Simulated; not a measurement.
# Charge state −1 of B_i (void) in MgF2 (P4_2/mnm)

Aim: the structure, spin and electronic states of B_i (void) in MgF2 (P4_2/mnm) with charge −1. The model is a cell of 72 host atoms with 1 B put in.

Program: an electronic-structure code. Level of theory: plane-wave PAW DFT, PBEsol; relaxation and single points of a defect supercell at fixed charge in a uniform background. Results are calculated unless marked as measured.

## 1. The structure

The cell holds 73 atoms: 24 Mg, 48 F and 1 B. Cell: a = 9.279 Å, b = 9.279 Å, c = 9.191 Å, α = 90.0°, β = 90.0°, γ = 90.0°. It derives from MgF2 (space group P4_2/mnm). Nearest the centre at fractional (0.000, 0.250, 0.250): B73 at 0.00 Å, F6 at 1.84 Å, F45 at 1.84 Å, F40 at 1.84 Å, F11 at 1.84 Å, Mg26 at 2.44 Å, Mg8 at 2.44 Å, Mg37 at 2.44 Å. The cell carries charge −1.

As a file:

```xyz
73
Lattice="9.2787 0.0000 0.0000 0.0000 9.2787 0.0000 0.0000 0.0000 9.1909" Properties=species:S:1:pos:R:3 pbc="T T T"
Mg    2.3197    2.3197    1.5318
Mg    0.0000    0.0000    0.0000
F     3.2315    3.2315    0.0000
F     3.7276    0.9118    1.5318
F     1.4079    1.4079    0.0000
F     0.9118    3.7276    1.5318
Mg    2.3197    2.3197    4.5955
Mg    0.0000    0.0000    3.0636
F     3.2315    3.2315    3.0636
F     3.7276    0.9118    4.5955
F     1.4079    1.4079    3.0636
F     0.9118    3.7276    4.5955
Mg    2.3197    2.3197    7.6591
Mg    0.0000    0.0000    6.1273
F     3.2315    3.2315    6.1273
F     3.7276    0.9118    7.6591
F     1.4079    1.4079    6.1273
F     0.9118    3.7276    7.6591
Mg    2.3197    6.9591    1.5318
Mg    0.0000    4.6394    0.0000
F     3.2315    7.8709    0.0000
F     3.7276    5.5512    1.5318
F     1.4079    6.0472    0.0000
F     0.9118    8.3669    1.5318
Mg    2.3197    6.9591    4.5955
Mg    0.0000    4.6394    3.0636
F     3.2315    7.8709    3.0636
F     3.7276    5.5512    4.5955
F     1.4079    6.0472    3.0636
F     0.9118    8.3669    4.5955
Mg    2.3197    6.9591    7.6591
Mg    0.0000    4.6394    6.1273
F     3.2315    7.8709    6.1273
F     3.7276    5.5512    7.6591
F     1.4079    6.0472    6.1273
F     0.9118    8.3669    7.6591
Mg    6.9591    2.3197    1.5318
Mg    4.6394    0.0000    0.0000
F     7.8709    3.2315    0.0000
F     8.3669    0.9118    1.5318
F     6.0472    1.4079    0.0000
F     5.5512    3.7276    1.5318
Mg    6.9591    2.3197    4.5955
Mg    4.6394    0.0000    3.0636
F     7.8709    3.2315    3.0636
F     8.3669    0.9118    4.5955
F     6.0472    1.4079    3.0636
F     5.5512    3.7276    4.5955
Mg    6.9591    2.3197    7.6591
Mg    4.6394    0.0000    6.1273
F     7.8709    3.2315    6.1273
F     8.3669    0.9118    7.6591
F     6.0472    1.4079    6.1273
F     5.5512    3.7276    7.6591
Mg    6.9591    6.9591    1.5318
Mg    4.6394    4.6394    0.0000
F     7.8709    7.8709    0.0000
F     8.3669    5.5512    1.5318
F     6.0472    6.0472    0.0000
F     5.5512    8.3669    1.5318
Mg    6.9591    6.9591    4.5955
Mg    4.6394    4.6394    3.0636
F     7.8709    7.8709    3.0636
F     8.3669    5.5512    4.5955
F     6.0472    6.0472    3.0636
F     5.5512    8.3669    4.5955
Mg    6.9591    6.9591    7.6591
Mg    4.6394    4.6394    6.1273
F     7.8709    7.8709    6.1273
F     8.3669    5.5512    7.6591
F     6.0472    6.0472    6.1273
F     5.5512    8.3669    7.6591
B     0.0000    2.3197    2.2977
```

Screening for the image-charge correction: ε∞ = (2.03, 2.03, 2.06), ε0 = (5.73, 5.73, 4.84), from a response run on this crystal (DFPT, PBEsol) at that run's own cell.

The cell's shortest repeat is 9.2 Å.

The run is spin-polarised, with the moment locked to 2 μB.

## 2. Geometry, PBEsol

Random displacements of about 0.05 Å break the site symmetry at the start, so that the relaxation can reach a distorted minimum if there is one. Forces are taken at one point at (¼, ¼, ¼). The cell holds 1 electron more than the neutral one, with a uniform background that keeps it neutral on the whole. The moment is locked at 2 μB to get this spin state; other moments, where tried, are runs of their own.

The input, qm1_M2.relax/input.yaml:

```yaml
crystal:
  lattice:
    - [4.63936861, 0.0, 0.0]
    - [0.0, 4.63936861, 0.0]
    - [0.0, 0.0, 3.06364118]
  atoms:
    - { symbol: Mg, position: [0.5, 0.5, 0.5] }
    - { symbol: Mg, position: [0.0, 0.0, 0.0] }
    - { symbol: F, position: [0.69653738, 0.69653738, 0.0] }
    - { symbol: F, position: [0.80346262, 0.19653738, 0.5] }
    - { symbol: F, position: [0.30346262, 0.30346262, 0.0] }
    - { symbol: F, position: [0.19653738, 0.80346262, 0.5] }
  supercell: [2, 2, 3]
  defects: [{ interstitial: { symbol: B, position: [0.0, 0.25, 0.25] } }]
total_charge: -1
basis:
  ecutwfc: 420
  xc_grid: 2
hamiltonian:
  xc: pbesol
  pseudopotentials: { kind: paw, paw: { folder: soft_1 }, xc_functional: pbe }
kpoints:
  mp_grid: { grid: [1, 1, 1], shift: [0.25, 0.25, 0.25] }
magnetization:
  spin_polarized: true
  initial_magnetization: 2
  spin_locking: { lock_magnetization: hard }
scf:
  occupations: { method: fixed }
  max_iter: 100
output:
  forces: true
  charged_corrections: { epsilon: [2.03, 2.03, 2.06], static_epsilon: [5.73, 5.73, 4.84] }
relax:
  f_tol: 0.02
  max_steps: 80
  random_displacement: { amplitude: 0.05, seed: 8871 }
checkpoint:
  write: "../qm1_M2.relax.run"
  compress: false
  write_wavefunctions: true
  write_every: 100000
```

Run with:

```
dft run input.yaml --threads 4 --pin off --max-ram 15073MiB --backend cpu --events-out ev --progress --plain --runs-dir out
```

Numbers of over 12 decimals in the logs are rounded to 6 here.

Log:

```text
[... repeated set-up lines and file paths are left out, and long positions are rounded to six places ...]
Engine: dft, aarch64-unknown-linux-gnu
Pseudopotentials: kind: paw
Pseudopotential: Mg, paw, valence charge 10, recommended cutoff 420 eV (normal), soft_1/Mg.paw
Pseudopotential: F, paw, valence charge 7, recommended cutoff 420 eV (normal), soft_1/F.paw
Pseudopotential: B, paw, valence charge 3, recommended cutoff 420 eV (normal), soft_1/B.paw
Functional definition: PBEsol
  exchange = pbesol_x
  correlation = pbesol_c
Crystal: 73 atoms, lattice volume = 791.292 Å³
Basis set: ecut = 420 eV, 15483 PW (Γ), exchange–correlation on 128×128×128 points (8 copies of the dense FFT grid, shifted against one another)
Bands: 364, of which v1, the nominal top of the filled ones, is band 290 counted from 1 (289 counted from 0)
Symmetry: 1 space group operations
k-points: 1
Non-local potential: Mg, projectors of the file, l = 0: 3, l = 1: 2, l = 2: 1
Non-local potential: F, projectors of the file, l = 0: 2, l = 1: 2, l = 2: 1
Non-local potential: B, projectors of the file, l = 0: 2, l = 1: 2, l = 2: 1
PAW form: soft (Blöchl's): semilocal exchange-correlation on the pseudo side does not see the compensation charge
PAW frozen core: Mg, regenerated for the run's functional, and the local potential with it (the file was generated under x = pbe(κ = 0.804, μ = 0.219515), c = pbe(β = 0.066725))
PAW frozen core: F, regenerated for the run's functional, and the local potential with it (the file was generated under x = pbe(κ = 0.804, μ = 0.219515), c = pbe(β = 0.066725))
PAW frozen core: B, regenerated for the run's functional, and the local potential with it (the file was generated under x = pbe(κ = 0.804, μ = 0.219515), c = pbe(β = 0.066725))
PAW one-centre angular grid: Mg, 110 points (default); XC on 64 Gauss nodes
PAW one-centre angular grid: F, 110 points (default); XC on 64 Gauss nodes
PAW one-centre angular grid: B, 110 points (default); XC on 64 Gauss nodes
Initial density: superposition of atomic densities (chi_scale 0.1, normalization cell, long waves kept (reshape's long-wave potential 0.23 eV rms))
Starting moments: Σ|m| = 2 μB on 73 of 73 sites
Initial wavefunctions: pseudopotential atomic-orbital guess
Functional: x = pbesol(κ = 0.804, μ = 0.123457), c = pbesol(β = 0.046)
SCF iter   1: F=—  HF=-84589.437558 eV  |F-HF|=—  |Δ(HF+E_count)|=         —  Δρ=6.15e-2 (↑6.15e-2 ↓6.10e-2)  dr2=8.66e1  dr2_m=6.69e-1  M=2.000 μB ∫|m|=2.051 μB  β_m=0.30  ethr=3.10e-3  ⟨swp⟩=4.0  Hψ=2452  notcnv=0  defer=142
preconditioner: auto → Resta (q_TF=auto, 2.591 Å⁻¹)  ε∞=3.7  [insulator: Δε(μ)=0.233 eV  Ē_g=13.705 eV  n_scr=250 (ndim 8)  ℏωp=22.6 eV  f_vac=0.003  ε∞_Penn≈3.7]
spin=Collinear: Resta preconditioning applied to the charge; magnetization (m = ρ↑ − ρ↓) channel mixes plain (no charge-response kernel on spin).
SCF iter   2: F=—  HF=-84570.773406 eV  |F-HF|=—  |Δ(HF+E_count)|=    1.87e1  Δρ=3.51e-2 (↑3.36e-2 ↓3.51e-2)  dr2=2.96e1  dr2_m=1.44e-1  M=2.000 μB ∫|m|=2.006 μB  β_m=0.47  ethr=3.10e-3  ⟨swp⟩=2.5  Hψ=1321  notcnv=0  defer=137
SCF iter   3: F=—  HF=-84563.187379 eV  |F-HF|=—  |Δ(HF+E_count)|=    7.59e0  Δρ=1.23e-2 (↑1.17e-2 ↓1.23e-2)  dr2=5.08e0  dr2_m=2.45e-2  M=2.000 μB ∫|m|=2.016 μB  β_m=0.63  ethr=3.10e-3  ⟨swp⟩=2.0  Hψ=1320  notcnv=0  defer=140
SCF iter   4: F=—  HF=-84561.966143 eV  |F-HF|=—  |Δ(HF+E_count)|=    1.22e0  Δρ=3.74e-3 (↑3.74e-3 ↓3.51e-3)  dr2=4.05e-1  dr2_m=1.82e-3  M=2.000 μB ∫|m|=2.028 μB  β_m=0.66  ethr=8.77e-4  ⟨swp⟩=3.0  Hψ=1180  notcnv=0  defer=142
SCF iter   5: F=—  HF=-84561.906079 eV  |F-HF|=—  |Δ(HF+E_count)|=   6.01e-2  Δρ=1.61e-3 (↑1.53e-3 ↓1.61e-3)  dr2=6.31e-2  dr2_m=3.35e-4  M=2.000 μB ∫|m|=2.028 μB  β_m=0.69  ethr=6.98e-5  ⟨swp⟩=2.5  Hψ=1170  notcnv=0  defer=144
SCF iter   6: F=—  HF=-84561.914654 eV  |F-HF|=—  |Δ(HF+E_count)|=   8.58e-3  Δρ=6.22e-4 (↑6.03e-4 ↓6.22e-4)  dr2=9.53e-3  dr2_m=3.81e-5  M=2.000 μB ∫|m|=2.028 μB  β_m=0.76  ethr=1.09e-5  ⟨swp⟩=3.0  Hψ=987  notcnv=0  defer=144
SCF iter   7: F=—  HF=-84561.921113 eV  |F-HF|=—  |Δ(HF+E_count)|=   6.46e-3  Δρ=2.36e-4 (↑2.32e-4 ↓2.36e-4)  dr2=1.19e-3  dr2_m=3.20e-6  M=2.000 μB ∫|m|=2.027 μB  β_m=0.77  ethr=1.64e-6  ⟨swp⟩=2.0  Hψ=1052  notcnv=0  defer=144
SCF iter   8: F=—  HF=-84561.921779 eV  |F-HF|=—  |Δ(HF+E_count)|=   6.66e-4  Δρ=9.31e-5 (↑9.31e-5 ↓8.21e-5)  dr2=1.67e-4  dr2_m=1.68e-6  M=2.000 μB ∫|m|=2.027 μB  β_m=0.77  ethr=2.04e-7  ⟨swp⟩=2.0  Hψ=1019  notcnv=0  defer=144
SCF iter   9: F=—  HF=-84561.921846 eV  |F-HF|=—  |Δ(HF+E_count)|=   6.68e-5  Δρ=4.20e-5 (↑3.96e-5 ↓4.20e-5)  dr2=3.50e-5  dr2_m=3.24e-7  M=2.000 μB ∫|m|=2.027 μB  β_m=0.75  ethr=2.88e-8  ⟨swp⟩=2.0  Hψ=980  notcnv=0  defer=144
SCF iter  10: F=-84561.921860 eV  HF=-84561.921859 eV  |F-HF|=1.18e-6  |Δ(HF+E_count)|=   1.31e-5  Δρ=1.16e-5 (↑1.16e-5 ↓1.07e-5)  dr2=3.21e-6  dr2_m=6.85e-8  M=2.000 μB ∫|m|=2.027 μB  ethr=1.72e-9  ⟨swp⟩=4.0  Hψ=1938  notcnv=0
SCF 1 converged in 10 iterations: F = -84561.921860 eV  dr2 = 3.21e-6
  greatest PAW one-centre occupation: 1.000 electrons in one spin orbital (limit 2), on the Mg atom at site 66 (counted from 0), in its partial waves of l = 0
relax step   1: F+E_penalty+E_count = -84561.92185993 eV  Δ(F+E_penalty+E_count) = +0.000e0 eV  max|allowed force component| = 2.905e0 eV/Å  Δτ_max = 0.0000 Å  (10 SCF iters, dr2 threshold 1.00e-5 eV, accepted)
[... the SCF cycles and remarks between the steps are left out from here to the last step ...]
relax step   2: F+E_penalty+E_count = -84564.24577949 eV  Δ(F+E_penalty+E_count) = -2.324e0 eV  max|allowed force component| = 2.068e0 eV/Å  Δτ_max = 0.1850 Å  (8 SCF iters, dr2 threshold 1.00e-4 eV, accepted)
relax step   3: F+E_penalty+E_count = -84565.94589005 eV  Δ(F+E_penalty+E_count) = -1.700e0 eV  max|allowed force component| = 1.387e0 eV/Å  Δτ_max = 0.1966 Å  (8 SCF iters, dr2 threshold 1.00e-4 eV, accepted)
relax step   4: F+E_penalty+E_count = -84567.00234644 eV  Δ(F+E_penalty+E_count) = -1.056e0 eV  max|allowed force component| = 6.155e-1 eV/Å  Δτ_max = 0.1951 Å  (7 SCF iters, dr2 threshold 1.00e-4 eV, accepted)
relax step   5: F+E_penalty+E_count = -84567.24840000 eV  Δ(F+E_penalty+E_count) = -2.461e-1 eV  max|allowed force component| = 3.130e-1 eV/Å  Δτ_max = 0.1162 Å  (7 SCF iters, dr2 threshold 7.47e-5 eV, accepted)
relax step   6: F+E_penalty+E_count = -84567.38506371 eV  Δ(F+E_penalty+E_count) = -1.367e-1 eV  max|allowed force component| = 2.519e-1 eV/Å  Δτ_max = 0.2000 Å  (8 SCF iters, dr2 threshold 1.93e-5 eV, accepted)
[...]
relax step  10: F+E_penalty+E_count = -84567.68130572 eV  Δ(F+E_penalty+E_count) = -4.628e-2 eV  max|allowed force component| = 1.115e-1 eV/Å  Δτ_max = 0.2000 Å  (8 SCF iters, dr2 threshold 4.39e-5 eV, accepted)
relax step  11: F+E_penalty+E_count = -84567.68742800 eV  Δ(F+E_penalty+E_count) = -6.122e-3 eV  max|allowed force component| = 1.491e-1 eV/Å  Δτ_max = 0.1565 Å  (8 SCF iters, dr2 threshold 2.28e-6 eV, accepted)
relax step  12: F+E_penalty+E_count = -84567.68834830 eV  Δ(F+E_penalty+E_count) = -9.203e-4 eV  max|allowed force component| = 3.700e-1 eV/Å  Δτ_max = 0.1517 Å  (7 SCF iters, dr2 threshold 4.07e-6 eV, accepted)
relax step  13: F+E_penalty+E_count = -84567.69225299 eV  Δ(F+E_penalty+E_count) = -3.905e-3 eV  max|allowed force component| = 2.666e-1 eV/Å  Δτ_max = 0.0434 Å  (5 SCF iters, dr2 threshold 1.00e-4 eV, accepted)
relax step  14: F+E_penalty+E_count = -84567.72509597 eV  Δ(F+E_penalty+E_count) = -3.284e-2 eV  max|allowed force component| = 1.956e-1 eV/Å  Δτ_max = 0.2000 Å  (7 SCF iters, dr2 threshold 3.69e-5 eV, accepted)
relax step  15: F+E_penalty+E_count = -84567.78307346 eV  Δ(F+E_penalty+E_count) = -5.798e-2 eV  max|allowed force component| = 2.723e-1 eV/Å  Δτ_max = 0.1953 Å  (7 SCF iters, dr2 threshold 1.99e-5 eV, accepted)
relax step  16: F+E_penalty+E_count = -84567.87007090 eV  Δ(F+E_penalty+E_count) = -8.700e-2 eV  max|allowed force component| = 2.560e-1 eV/Å  Δτ_max = 0.1951 Å  (6 SCF iters, dr2 threshold 3.99e-5 eV, accepted)
relax step  17: F+E_penalty+E_count = -84567.99785132 eV  Δ(F+E_penalty+E_count) = -1.278e-1 eV  max|allowed force component| = 3.146e-1 eV/Å  Δτ_max = 0.1952 Å  (6 SCF iters, dr2 threshold 5.79e-5 eV, accepted)
relax step  18: F+E_penalty+E_count = -84568.08082134 eV  Δ(F+E_penalty+E_count) = -8.297e-2 eV  max|allowed force component| = 1.939e-1 eV/Å  Δτ_max = 0.2000 Å  (6 SCF iters, dr2 threshold 8.75e-5 eV, accepted)
relax step  19: F+E_penalty+E_count = -84568.09283722 eV  Δ(F+E_penalty+E_count) = -1.202e-2 eV  max|allowed force component| = 1.470e-1 eV/Å  Δτ_max = 0.0595 Å  (5 SCF iters, dr2 threshold 1.43e-5 eV, accepted)
relax step  20: F+E_penalty+E_count = -84568.09417767 eV  Δ(F+E_penalty+E_count) = -1.340e-3 eV  max|allowed force component| = 1.077e-2 eV/Å  Δτ_max = 0.0142 Å  (5 SCF iters, dr2 threshold 8.21e-6 eV, accepted)
iter 1 solved again at ethr=4.82e-11 eV; its pass at ethr=3.10e-3 eV (dr2=2.80e-7 eV) is discarded
SCF iter   1: F=—  HF=-84568.094178 eV  |F-HF|=—  |Δ(HF+E_count)|=         —  Δρ=4.12e-6 (↑4.04e-6 ↓4.12e-6)  dr2=2.80e-7  dr2_m=2.65e-8  M=2.000 μB ∫|m|=2.040 μB  β_m=0.30  ethr=4.82e-11  ⟨swp⟩=1.0  Hψ=1766  notcnv=0  defer=138
SCF iter   2: F=—  HF=-84568.094178 eV  |F-HF|=—  |Δ(HF+E_count)|=   5.10e-8  Δρ=3.15e-6 (↑2.76e-6 ↓3.15e-6)  dr2=1.55e-7  dr2_m=1.64e-8  M=2.000 μB ∫|m|=2.040 μB  β_m=0.65  ethr=4.82e-11  ⟨swp⟩=2.0  Hψ=978  notcnv=0  defer=138
SCF iter   3: F=-84568.094178 eV  HF=-84568.094178 eV  |F-HF|=6.34e-9  |Δ(HF+E_count)|=   9.90e-8  Δρ=1.09e-6 (↑1.09e-6 ↓9.36e-7)  dr2=2.22e-8  dr2_m=5.91e-10  M=2.000 μB ∫|m|=2.040 μB  ethr=1.72e-11  ⟨swp⟩=4.0  Hψ=1900  notcnv=0
SCF 21 converged in 3 iterations: F = -84568.094178 eV  dr2 = 2.22e-8
relax step  21: F+E_penalty+E_count = -84568.09417772 eV  Δ(F+E_penalty+E_count) = -5.352e-8 eV  max|allowed force component| = 1.078e-2 eV/Å  Δτ_max = 0.0000 Å  (3 SCF iters, accepted)
NSCF: frozen V_eff on 1 k-points
the band table was solved once a step of the walk had ended and its energy, with any forces and stress, was formed, with the checks that follow a solve (3067 applications of the Hamiltonian). They found nothing against the state; [...]
SCF converged after 3 iterations
Magnetization: 2.0000 μB (291.0000 up, 289.0000 down)
Absolute magnetization: 2.0338 μB (∫|ρ↑−ρ↓|, with the PAW one-centre terms)
Spin contamination: 0.0074 ħ² per cell (⟨S²⟩ above its minimum at these occupations)
Per-site moments (μB) at R_I (Å): [(0.029004, 0.813968), (0.000337929, 0.813741), (0.000594517, 0.810639), [... 70 left out ...]
Free energy (F): -84568.094178 eV
Harris-Foulkes:  -84568.094178 eV  (|F-HF|=6.34e-9)
Internal energy: -84568.094178 eV  (E = F + TS)
E sigma→0 (E₀):  -84568.094178 eV
Fermi energy:    8.045067 (↑ 8.045067, ↓ 5.317764) eV
--- Per-component energies (eV) ---
  E_band       = -9815.727727
  E_kinetic    = 11315.781158
  E_local      = -66305.082804  (includes V_loc(G=0)·N_el)
  E_nonlocal   = 8902.379842
  E_hartree    = 23199.674940
  E_xc         = -4350.013560
  E_vxc        = -5615.562831  (∫ρ·V_xc dr)
  E_paw        = -16549.890849  (= ΣΔE_a)
  E_vpaw       = -4512.624618  (= ΣTr[D̂ρ^β])
  E_aug_tail   = 0.030157  (compensation charges beyond the density's cutoff)
  E_ewald      = -40784.437716
  E_core_change = 3.464654  (= ΣΔE_core)
  E_smearing   = -0.000000  (= −TS)
  E_closure    = 0.000000  (closes the sum)
  E_deformation_potential = -13.003957  (in the stress; not in F)
  Σ components = -84568.094178   (vs F -84568.094178, Δ=0.00e0)
--- Forces (eV/Å), atoms counted from 1 ---
  atom   1  Mg     0.00058599     0.00711817    -0.00173390
  atom   2  Mg     0.00257426     0.00411953     0.00054052
  [... 3 atoms left out ...]
  atom   6  F     -0.00062112     0.00269223     0.00055004
  [... 1 atom left out ...]
  atom   8  Mg    -0.00017652     0.00869976    -0.00018177
  [... 2 atoms left out ...]
  atom  11  F      0.00424651    -0.00762941     0.00419954
  atom  12  F     -0.00054221     0.00204186    -0.00033098
  [... 13 atoms left out ...]
  atom  26  Mg     0.00336213    -0.00485081     0.00012100
  [... 10 atoms left out ...]
  atom  37  Mg     0.00035007     0.00261227    -0.00247134
  [... 2 atoms left out ...]
  atom  40  F     -0.00303364    -0.00244987    -0.00023599
  [... 4 atoms left out ...]
  atom  45  F     -0.00100372     0.00050148     0.00042255
  [... 27 atoms left out ...]
  atom  73  B     -0.00565922    -0.01078426     0.00027829
  max |Σ_I F_I| component: 1.15e-5 eV/Å
--- Charged-cell corrections in eV (Makov–Payne, q = -1.000 e, ε = [5.730, 5.730, 4.840]) ---
  F (periodic)     = -84568.094178  (uncorrected; the corrections below are reported, never added to it)
  E_corr1          = +0.406973  (monopole, q²α_M/2ε̄L, of the cell on which ε is isotropic)
  F Makov-Payne    = -84567.687205  (F + E_corr1; no measured alignment; for a localised charge, not one spread in a band: unchecked)
  no potential alignment in this run, which stands beside a crystal: run the host's input off dft write-host-input, and read the two finished runs by dft place-levels (neither reads a slab, a wire or a sheet, whose cell leaves a vacuum)
--- Band table (eV) ---
  k-point 0 ↑: bands = ["-68.3783", "-68.2744", "-68.2635", "-68.2596", [... 356 left out ...] "17.9746", "18.0148", "18.0662", "18.1665"]
  k-point 0 ↓: bands = ["-68.3777", "-68.2744", "-68.2634", "-68.2595", [... 356 left out ...] "17.9984", "18.0750", "18.1234", "18.2014"]
--- Relaxed structure (21 steps of the walk, 21 accepted, 0 SCFs on fresh bases) ---
  F+E_penalty+E_count = -84568.09417772 eV   max|allowed force component| = 1.078e-2 eV/Å
  atoms:
    - { symbol: Mg, position: [0.253487, 0.267479, 0.161535] }
    - { symbol: Mg, position: [-0.001554, 0.003750, 0.001655] }
    [... 3 atoms left out ...]
    - { symbol: F, position: [0.096826, 0.414602, 0.162742] }
    [... 1 atom left out ...]
    - { symbol: Mg, position: [-0.030786, -0.005332, 0.332722] }
    [... 2 atoms left out ...]
    - { symbol: F, position: [0.260345, -0.006434, 0.330288] }
    - { symbol: F, position: [0.096655, 0.414310, 0.502453] }
    [... 13 atoms left out ...]
    - { symbol: Mg, position: [-0.004279, 0.502248, 0.332593] }
    [... 10 atoms left out ...]
    - { symbol: Mg, position: [0.741976, 0.252865, 0.165753] }
    [... 2 atoms left out ...]
    - { symbol: F, position: [0.880455, 0.092222, 0.159263] }
    [... 4 atoms left out ...]
    - { symbol: F, position: [0.845193, 0.349189, 0.332576] }
    [... 27 atoms left out ...]
    - { symbol: B, position: [0.169336, 0.118954, 0.331737] }
```

It took 10 min on 4 threads of Arm Neoverse V1, shared host; peak memory 3.2 GiB.

(Continued in part 2 of 2.)

[Logs are printed without paths, hosts, clocks, repeated set-up lines and the standing remarks that a program may print on its own settings, such as how far it seeks lower states.]

[Hosts, paths, dates, database ids (printed as entryN), source tags and the programs' standing remarks are cut or masked in the printed files.]

[A defect's name tells the site on which it was built; relaxed atoms can leave that site.]

[For some hosts the program warned that the k-mesh of the response run may be too coarse for force constants and the static dielectric constant; such warnings are not shown here.]
